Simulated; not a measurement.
# Be2C (Fm-3m): Bi_C, q = 0, part 2 of 2

How does the lattice of Be2C (Fm-3m) respond to Bi_C at charge 0, and which states lie at the filling edge? The model is a cell of 36 host atoms with 1 C taken out and 1 Bi put in.

Plane-wave PAW DFT, LDA; relaxation and single points of a defect supercell.

So far: The starting structure; Geometry, LDA.

## Step 3: Levels and charges at this geometry

Level of this step: plane-wave PAW DFT, LDA; single point of a neutral defect supercell on the structure relaxed with LDA; PAW set soft_1.

This run also reports how far each state near the gap is spread, and the spin density at the nuclei.

Contents of q0_M1.point/input.yaml:

```yaml
crystal:
  checkpoint: "../q0_M1.relax.run"
  host: checkpoint
basis:
  ecutwfc: 420
  xc_grid: 2
hamiltonian:
  xc: lda
  pseudopotentials: { kind: paw, paw: { folder: soft_1 }, xc_functional: pbe }
kpoints:
  mp_grid: { grid: [2, 2, 2], shift: [0.5, 0.5, 0.5] }
magnetization:
  spin_polarized: true
  initial_magnetization: 1
  spin_locking: { lock_magnetization: hard }
scf:
  occupations: { method: fixed }
  max_iter: 80
output:
  forces: true
  eigenvalues: true
  charged_corrections:
    epsilon: 6.91
    static_epsilon: 13.69
    defect_position: [0.5, 0.5, 0.666667]
  eigenstates: { localisation: true }
  populations: true
  efg: {}
  band_densities: [{ bands: [v1, v1] }, { bands: [c1, c1] }]
  write_density: true
  write_potential: true
  volumetric_format: npy
  elf: true
checkpoint:
  write: "../q0_M1.point.run"
  compress: false
  write_wavefunctions: false
  write_every: 100000
```

On the command line:

```bash
$ dft run input.yaml --threads 4 --pin off --max-ram 15073MiB --backend cpu --events-out ev --progress --plain --runs-dir out
```

Numbers of over 12 decimals in the logs are rounded to 6 here.

Log:

```text
[...]
crystal.checkpoint: the structure is that of <dir>, a `relax` run, at its step 6: its result, under lda at a charge of 0 e; 36 atoms read, 0 with a starting moment; no density is read with it (checkpoint.read); crystal.structure_sha256 for this input is
Bi: output.efg is read without spin–orbit coupling, which moves field gradients at and beside such atoms by some per cent and up to a factor of two; PAW files take it under magnetization.noncollinear and magnetization.spin_orbit
[...]
Crystal: 36 atoms, lattice volume = 233.190 Å³
Basis set: ecut = 420 eV, 4543 PW (Γ), exchange–correlation on 90×90×128 points (8 copies of the dense FFT grid, shifted against one another)
Bands: 90, of which v1, the nominal top of the filled ones, is band 54 counted from 1 (53 counted from 0)
Symmetry: 1 space group operations
[...]
k-points: 4 of 8 (time reversal used)
[...]
Starting moments: Σ|m| = 1 μB on 36 of 36 sites
[...]
SCF iter   1: F=—  HF=-16885.522680 eV  |F-HF|=—  |Δ(HF+E_count)|=         —  Δρ=5.02e-2 (↑4.92e-2 ↓5.02e-2)  dr2=3.01e1  dr2_m=1.63e-2  M=1.000 μB ∫|m|=1.000 μB  β_m=0.30  ethr=3.10e-3  ⟨swp⟩=5.8  Hψ=3288  notcnv=0  defer=258
[...]
SCF iter   9: F=-16875.893425 eV  HF=-16875.893425 eV  |F-HF|=9.57e-10  |Δ(HF+E_count)|=   1.36e-8  Δρ=6.29e-7 (↑6.29e-7 ↓5.74e-7)  dr2=3.02e-9  dr2_m=3.12e-11  M=1.000 μB ∫|m|=1.001 μB  ethr=9.31e-11  ⟨swp⟩=7.0  Hψ=3058  notcnv=0
SCF 1 converged in 9 iterations: F = -16875.893425 eV  dr2 = 3.02e-9
[...]
SCF converged after 9 iterations
Stability checked in part: among states of this total moment the steps that led to this state did not find it unstable. No probe was made; neither looks for a lower state of another moment (fixed_total_moment; see scf.lower_state_search)
Magnetization: 1.0000 μB (54.0000 up, 53.0000 down)
Absolute magnetization: 1.0007 μB (∫|ρ↑−ρ↓|, with the PAW one-centre terms)
[...]
Per-site moments (μB) at R_I (Å): [(0.00312247, 0.730879), (0.00487011, 0.749337), (0.019181, 0.734064), [... 33 left out ...]
Free energy (F): -16875.893425 eV
[...]
Internal energy: -16875.893425 eV  (E = F + TS)
E sigma→0 (E₀):  -16875.893425 eV
Fermi energy:    13.562494 (↑ 14.121361, ↓ 12.108703) eV
[...]
--- Forces (eV/Å), atoms counted from 1 ---
  atom   1  Be     0.00325936     0.00466017    -0.00409627
  atom   2  Be     0.00180564     0.00167591     0.00230397
  [... 1 atom left out ...]
  atom   4  Be    -0.00944358    -0.00997531    -0.00439566
  [... 2 atoms left out ...]
  atom   7  Be    -0.00255838    -0.00096504     0.00509703
  [... 5 atoms left out ...]
  atom  13  Be    -0.00551732    -0.00017947    -0.00579315
  [... 3 atoms left out ...]
  atom  17  Be     0.00123472     0.00349471     0.00352641
  [... 4 atoms left out ...]
  atom  22  Be    -0.00025788    -0.00430863    -0.00646089
  [... 3 atoms left out ...]
  atom  26  Be     0.00226601     0.00054305     0.00641616
  atom  27  C     -0.00095607    -0.00116578     0.00175810
  [... 4 atoms left out ...]
  atom  32  Be     0.00330933     0.00259017    -0.00468734
  [... 2 atoms left out ...]
  atom  35  Be     0.01027396     0.00965000     0.00738778
  atom  36  Bi    -0.00143603    -0.00213676     0.00087975
  max |Σ_I F_I| component: 1.12e-7 eV/Å
--- PAW observables at the nuclei: V_zz in 10²¹ V/m², potentials from the cell's mean, atoms counted from 1 ---
  [... 6 lines on atoms farther from the defect left out ...]
  atom   4  Be V_zz =    +0.333548   η = 0.1486   by run symmetry: allowed
            electrostatic potential = -247.816034 V   contact ρ = 232.587580 e/Å³   contact ρ_s (e/Å³): all electrons +0.063501, valence +0.066527
  [... 4 lines on atoms farther from the defect left out ...]
  atom   7  Be V_zz =    +0.254236   η = 0.1000   by run symmetry: allowed
[...]
atom  13  Be V_zz =    +0.280388   η = 0.3214   by run symmetry: allowed
[...]
atom  17  Be V_zz =    +0.280489   η = 0.3229   by run symmetry: allowed
[...]
atom  22  Be V_zz =    +0.280709   η = 0.3186   by run symmetry: allowed
[...]
atom  26  Be V_zz =    +0.280873   η = 0.3185   by run symmetry: allowed
[...]
atom  27  C  V_zz =    -1.994885   η = 0.1203   by run symmetry: allowed
[...]
atom  32  Be V_zz =    +0.254869   η = 0.0985   by run symmetry: allowed
[...]
atom  35  Be V_zz =    +0.334033   η = 0.1463   by run symmetry: allowed
[...]
atom  36  Bi V_zz =   -20.978673   η = 0.3939   by run symmetry: allowed
[...]
--- Band table (eV; the first three rows and the last of 8) ---
[...]
[... further k-points left out ...]
--- Löwdin populations: 36 sites ---
  site symbol       q [e]    m [muB]
     0     Be      0.5250     0.0015
     1     Be      0.5427     0.0027
  [... 1 atom left out ...]
     3     Be      0.5331     0.0174
  [... 2 atoms left out ...]
     6     Be      0.5304     0.0044
  [... 5 atoms left out ...]
    12     Be      0.5351     0.0172
  [... 3 atoms left out ...]
    16     Be      0.5349     0.0172
  [... 4 atoms left out ...]
    21     Be      0.5350     0.0172
  [... 3 atoms left out ...]
    25     Be      0.5349     0.0172
    26      C      6.2706     0.0185
  [... 4 atoms left out ...]
    31     Be      0.5304     0.0044
  [... 2 atoms left out ...]
    34     Be      0.5330     0.0173
    35     Bi     16.9404     0.0137
  spilling = 0.074454 (of n_electrons = 107.000000)
--- Band densities, each state counted as filled ---
  window                                       electrons  max residual (eV)  cut levels
  bands: [v1, v1]                    1.000000 + 1.000000             3.0e-4           0
  bands: [c1, c1]                    1.000000 + 1.000000             4.9e-4           0
```

The job ended after 13 s (4 threads of Arm Neoverse V2, shared host; peak memory 0.83 GiB; 47 s of CPU time).

From eigenstates.tsv, first k-point; energies on the run's zero. The participation number counts the atoms that a state is spread over, of 36; bands count from 0.

```csv
spin,band,energy (eV),occupation,participation,largest share on,share
down,47,9.273,1.00,20.4,C30,0.10
down,48,9.385,1.00,22.6,C3,0.09
down,49,9.888,1.00,18.8,C30,0.08
down,50,10.844,1.00,13.5,Bi36,0.17
down,51,11.320,1.00,21.8,Bi36,0.09
down,52,11.922,1.00,10.1,C9,0.19
down,53,13.004,0.00,35.1,Bi36,0.04
down,54,14.387,0.00,31.9,C9,0.05
down,55,14.875,0.00,30.6,Be10,0.04
down,56,14.900,0.00,31.7,Be8,0.05
down,57,15.165,0.00,29.8,Be4,0.06
up,48,9.341,1.00,22.7,C3,0.09
up,49,9.850,1.00,18.8,C30,0.08
up,50,10.796,1.00,13.7,Bi36,0.17
up,51,11.279,1.00,21.9,Bi36,0.08
up,52,11.878,1.00,10.1,C9,0.19
up,53,12.885,1.00,34.8,Bi36,0.04
up,54,14.254,0.00,32.1,C9,0.05
up,55,14.792,0.00,32.1,Be4,0.05
up,56,14.825,0.00,30.7,Be19,0.04
up,57,15.085,0.00,29.9,Be4,0.06
up,58,15.312,0.00,28.6,Be5,0.07
```

Löwdin populations of the atoms near the centre, and their excess over far atoms of the same element, which can also hold differences between inequivalent host sites (the log counts sites from 0):

```csv
atom,distance from the centre (Å),electrons,excess
Bi36,0.01,16.940,-
Be13,2.17,0.535,-0.008
Be22,2.17,0.535,-0.008
Be35,2.17,0.533,-0.010
Be17,2.18,0.535,-0.008
Be26,2.18,0.535,-0.008
Be32,2.18,0.530,-0.012
Be7,2.18,0.530,-0.012
```

The atoms' spheres hold 0.33 of the 1 μB, none over 0.02 μB.

Isotropic hyperfine couplings from the contact spin densities (Fermi contact term with core polarisation, no dipolar part), the largest:

```csv
atom,isotope,distance from the centre (Å),contact spin density (e/Å³),A (MHz)
Bi36,209Bi,0.01,17.8,1926.2
C9,13C,3.02,0.739,123.0
C6,13C,4.27,0.616,102.5
C3,13C,4.27,0.615,102.4
C18,13C,3.01,0.473,78.8
C27,13C,3.01,0.473,78.8
C33,13C,3.06,0.432,72.0
C30,13C,3.05,0.432,71.9
C24,13C,3.08,0.279,46.4
C15,13C,3.09,0.278,46.4
```

Spin density in the ac plane at fractional y = 0.500, through the centre, with atoms of C and Bi within 0.45 Å of it.

Ten even steps from '0' (0.04 × 1e-2 e/Å³) to '9' (1.32 × 1e-2 e/Å³), each cell a mean:
```
96100004895001016
56311001463113312
13221110111024531
11211000000013431
01111000000011110
11111222222100111
53001333223200145
87200332223410158
77300242223320037
32200123233321012
00010011111111110
11222100000001111
12453101000111221
21343113311111244
72121027851000149
85100027972000015
54200016873011113
43100002553013322
11000000121012331
11100000000001221
12321001100000011
22342013320000012
41122015762000124
52000015894000035
```
Columns run along a (6.0 Å), rows up along c (9.1 Å). Atoms in or near the plane, at fractional coordinates: C at (0.99, 0.01), C at (0.01, 0.32), C at (0.00, 0.67), C at (0.50, 0.00), C at (0.50, 0.33), Bi at (0.50, 0.67).

Electrostatic potential energy in the ac plane at fractional y = 0.500, through the centre, with atoms of C and Bi within 0.45 Å of it. With pseudopotentials it is smooth inside the atoms' cores, unlike the true potential.

Values in eV, 13 rows by 16 columns, each cell a mean:
```
-25 -16   5   7   4   4   5  -8 -25 -21   1   7   4   4   4 -10
  6   6   9  10   8   5   7   9   9   8   7   7   4   0   2   6
  6   2   3   7   7   0  -7  -6   2   6   4   2   5   7   7   7
-19   1   8   8   5 -14 -35 -41 -36 -20  -1   7   8   7  -9 -27
-42 -27   3  10   9   0 -23 -40 -45 -42 -24   1   9   9   1 -27
  1   0   6   7   4   4   4  -6 -18 -23 -16   0   7   5   3   5
  6   5   3   5   6   5   7   9   9   7   5   7  10   9   6   5
 -2   5   1   0   5   7  -2  -8   0   7   4   2   7   9   3  -7
-43 -24   3   8   7   7  -9 -39 -42 -20   4   6   6   7  -3 -36
-15 -17   0   7   2  -1   3  -1 -13 -12   3   7   2   0   4   1
  8   5   4   7   6   0   0   6   7   4   3   6   6   1   1   6
  5   5  -3  -2   6   8   3   0   4   3  -4  -3   6   7   1  -2
-36  -8   6   5   6   7 -11 -38 -36 -13   5   6   7   6 -16 -42
```
Columns run along a (6.0 Å; values clipped at the 3rd and 97th percentile), rows up along c (9.1 Å). Atoms in or near the plane, at fractional coordinates: C at (0.99, 0.01), C at (0.01, 0.32), C at (0.00, 0.67), C at (0.50, 0.00), C at (0.50, 0.33), Bi at (0.50, 0.67).

Valence density in the ac plane at fractional y = 0.500, through the centre, with atoms of C and Bi within 0.45 Å of it. It is the smooth field of the valence electrons, not physical close to the nuclei.

Ten steps, logarithmic in the rise over the least value, from '0' (0.2 e/Å³) to '9' (7.7 e/Å³), each cell a mean:
```
66431135666421246
55420013455421124
33210001233321012
11111122111111111
20002344321001233
42112467653102344
64212478985312456
66421479997421356
66531258998631246
55431135787631124
34321012455431002
12221001123321001
21011222111111122
42101344421001344
54211356653102356
66421246665312356
66531135665421246
56531024555421124
34431002344320012
12221111222211111
21001233321012333
42101345532012455
64311356654212466
66421246665311456
```
Columns run along a (6.0 Å), rows up along c (9.1 Å). Atoms in or near the plane, at fractional coordinates: C at (0.99, 0.01), C at (0.01, 0.32), C at (0.00, 0.67), C at (0.50, 0.00), C at (0.50, 0.33), Bi at (0.50, 0.67).

## Step 4: Single point

Contents of q0_M1.s4/input.yaml:

```yaml
crystal:
  checkpoint: "../q0_M1.relax.run"
  host: checkpoint
basis:
  ecutwfc: 420
  xc_grid: 2
hamiltonian:
  xc: lda
  pseudopotentials: { kind: paw, paw: { folder: soft_1 }, xc_functional: pbe }
kpoints:
  mp_grid: { grid: [2, 2, 2], shift: [0.5, 0.5, 0.5] }
magnetization:
  spin_polarized: true
  initial_magnetization: 1
  spin_locking: { lock_magnetization: hard }
scf:
  occupations: { method: fixed }
  max_iter: 80
  eigensolver: { kind: davidson }
output:
  forces: true
  eigenvalues: true
  charged_corrections:
    epsilon: 6.91
    static_epsilon: 13.69
    defect_position: [0.5, 0.5, 0.666667]
checkpoint:
  write: "../q0_M1.s4.run"
  compress: false
  write_wavefunctions: false
  write_every: 100000
```

Log:

```text
[...]
davidson cushion auto → on  (no smearing: the cushion is to keep the highest requested band from converging to the state above it; pin scf.eigensolver.cushion to override)
Crystal: 36 atoms, lattice volume = 233.190 Å³
Basis set: ecut = 420 eV, 4543 PW (Γ), exchange–correlation on 90×90×128 points (8 copies of the dense FFT grid, shifted against one another)
Bands: 90, of which v1, the nominal top of the filled ones, is band 54 counted from 1 (53 counted from 0)
Symmetry: 1 space group operations
[...]
k-points: 4 of 8 (time reversal used)
[...]
Starting moments: Σ|m| = 1 μB on 36 of 36 sites
[...]
SCF iter   9: F=-16875.893425 eV  HF=-16875.893425 eV  |F-HF|=1.26e-8  |Δ(HF+E_count)|=  8.22e-10  Δρ=1.27e-6 (↑1.21e-6 ↓1.27e-6)  dr2=1.62e-8  dr2_m=1.35e-11  M=1.000 μB ∫|m|=1.001 μB  ethr=8.96e-11  ⟨swp⟩=4.0  Hψ=2214  notcnv=0
[...]
--- Forces (eV/Å), atoms counted from 1 ---
  atom   1  Be     0.00324578     0.00465579    -0.00409434
  atom   2  Be     0.00180882     0.00168509     0.00229827
  [... 1 atom left out ...]
  atom   4  Be    -0.00944198    -0.00998497    -0.00435732
  [... 2 atoms left out ...]
  atom   7  Be    -0.00256204    -0.00095837     0.00510785
  [... 5 atoms left out ...]
  atom  13  Be    -0.00555180    -0.00019452    -0.00580488
  [... 3 atoms left out ...]
  atom  17  Be     0.00123773     0.00351664     0.00353953
  [... 4 atoms left out ...]
  atom  22  Be    -0.00026182    -0.00433204    -0.00647274
  [... 3 atoms left out ...]
  atom  26  Be     0.00229781     0.00055592     0.00643045
  atom  27  C     -0.00095716    -0.00116606     0.00175807
  [... 4 atoms left out ...]
  atom  32  Be     0.00331761     0.00258590    -0.00469169
  [... 2 atoms left out ...]
  atom  35  Be     0.01027407     0.00966160     0.00734438
  atom  36  Bi    -0.00143571    -0.00213713     0.00088050
  max |Σ_I F_I| component: 1.28e-6 eV/Å
--- Band table (eV; the first three rows and the last of 8) ---
[...]
[... further k-points left out ...]
[key lines of the parts left out:]
SCF converged after 9 iterations
Magnetization: 1.0000 μB (54.0000 up, 53.0000 down)
Free energy (F): -16875.893425 eV
Fermi energy:    13.562495 (↑ 14.121362, ↓ 12.108721) eV
```

It took 11 s on 4 threads; peak memory 0.74 GiB.

The atoms' spheres hold 0.33 of the 1 μB, none over 0.02 μB.

## Step 5: Single point

q0_M1.s5/input.yaml, as its differences from q0_M1.s4/input.yaml of step 4:

```diff
@@ -18,3 +18,3 @@
   max_iter: 80
-  eigensolver: { kind: davidson }
+  mixing: { algorithm: broyden }
 output:
@@ -27,3 +27,3 @@
 checkpoint:
-  write: "../q0_M1.s4.run"
+  write: "../q0_M1.s5.run"
   compress: false
```

Log:

```text
[...]
Warning: This run holds its total moment fixed (magnetization.spin_locking.lock_magnetization: hard) and mixes its density by anderson or broyden (scf.mixing.algorithm, typed or taken by auto). [...]
[...]
Crystal: 36 atoms, lattice volume = 233.190 Å³
Basis set: ecut = 420 eV, 4543 PW (Γ), exchange–correlation on 90×90×128 points (8 copies of the dense FFT grid, shifted against one another)
Bands: 90, of which v1, the nominal top of the filled ones, is band 54 counted from 1 (53 counted from 0)
Symmetry: 1 space group operations
[...]
k-points: 4 of 8 (time reversal used)
[...]
Starting moments: Σ|m| = 1 μB on 36 of 36 sites
[...]
--- Forces (eV/Å), atoms counted from 1 ---
  atom   1  Be     0.00325557     0.00465645    -0.00409321
  atom   2  Be     0.00180692     0.00167694     0.00230370
  [... 1 atom left out ...]
  atom   4  Be    -0.00944302    -0.00997472    -0.00438042
  [... 2 atoms left out ...]
  atom   7  Be    -0.00255495    -0.00096222     0.00510221
  [... 5 atoms left out ...]
  atom  13  Be    -0.00552635    -0.00017967    -0.00579802
  [... 3 atoms left out ...]
  atom  17  Be     0.00123489     0.00350370     0.00353139
  [... 4 atoms left out ...]
  atom  22  Be    -0.00025826    -0.00431779    -0.00646559
  [... 3 atoms left out ...]
  atom  26  Be     0.00227464     0.00054301     0.00642129
  atom  27  C     -0.00095626    -0.00116603     0.00175847
  [... 4 atoms left out ...]
  atom  32  Be     0.00330626     0.00258748    -0.00469235
  [... 2 atoms left out ...]
  atom  35  Be     0.01027337     0.00964933     0.00737255
  atom  36  Bi    -0.00143621    -0.00213705     0.00087979
  max |Σ_I F_I| component: 1.38e-7 eV/Å
--- Band table (eV; the first three rows and the last of 8) ---
[...]
[... further k-points left out ...]
[key lines of the parts left out:]
SCF converged after 13 iterations
Magnetization: 1.0000 μB (54.0000 up, 53.0000 down)
Free energy (F): -16875.893425 eV
Fermi energy:    13.562497 (↑ 14.121363, ↓ 12.108703) eV
```

It took 9.7 s on 4 threads; peak memory 0.74 GiB.

The atoms' spheres hold 0.33 of the 1 μB, none over 0.02 μB.

## Step 6: A series in threads

q0_M1.s0/input.yaml, as its differences from q0_M1.s5/input.yaml of step 5:

```diff
@@ -18,3 +18,2 @@
   max_iter: 80
-  mixing: { algorithm: broyden }
 output:
@@ -27,3 +26,3 @@
 checkpoint:
-  write: "../q0_M1.s5.run"
+  write: "../q0_M1.s0.run"
   compress: false
```

Single points on the same structure, on Arm Neoverse V2, shared host:

```csv
setting,threads,energy less the last (eV),largest force (eV/Å),SCF cycles,time,peak memory (GiB)
1,1,0.0000,0.010,9,32 s,0.58
2,2,0.0000,0.010,9,16 s,0.60
4,4,0.0000,0.010,9,8.3 s,0.76
8,4,0.0000,0.010,9,8.7 s,0.75
```

## Step 7: Results

```
charge                                                                 : 0
total moment                                                           : 1.00 μB, locked in the input
energy gained in the first finished relaxation of this state as set up : 11.93 eV, from the randomly displaced start
largest displacement from the ideal sites                              : 0.33 Å
neighbours of Bi36                                                     : Be 2.17, Be 2.17, Be 2.17, Be 2.17, Be 2.18, Be 2.18, Be 2.18, Be 2.18 Å
move of Bi36 off its site                                              : 0.00 Å
states at the filling edge                                             : highest filled above lowest empty
```

What this shows: At charge 0 the cell relaxes by 11.93 eV from its start (a figure that depends in part on that start) in its first finished relaxation; after the last one (LDA) atoms stand up to 0.33 Å from the ideal sites. The energy fell by 11.930 eV from the randomly displaced start; against the sites as typed, Be4 ends farthest off, by 0.33 Å, once the mean shift is taken out. Under LDA at a 2×2×2 shifted mesh, the highest filled level lies above the lowest empty one, over k-points or spin channels, which fixed occupations don't describe. What this leaves open: the images are only 6.0 Å apart; LDA makes the gap too small and tends to spread out bound carriers; spin–orbit coupling, which can matter with heavy atoms, is left out.

[Logs are printed without paths, hosts, clocks, repeated set-up lines and the standing remarks that a program may print on its own settings, such as how far it seeks lower states.]

[Hosts, paths, dates, database ids (printed as entryN), source tags and the programs' standing remarks are cut or masked in the printed files.]

[A defect's name tells the site on which it was built; relaxed atoms can leave that site.]

[For some hosts the program warned that the k-mesh of the response run may be too coarse for force constants and the static dielectric constant; such warnings are not shown here.]
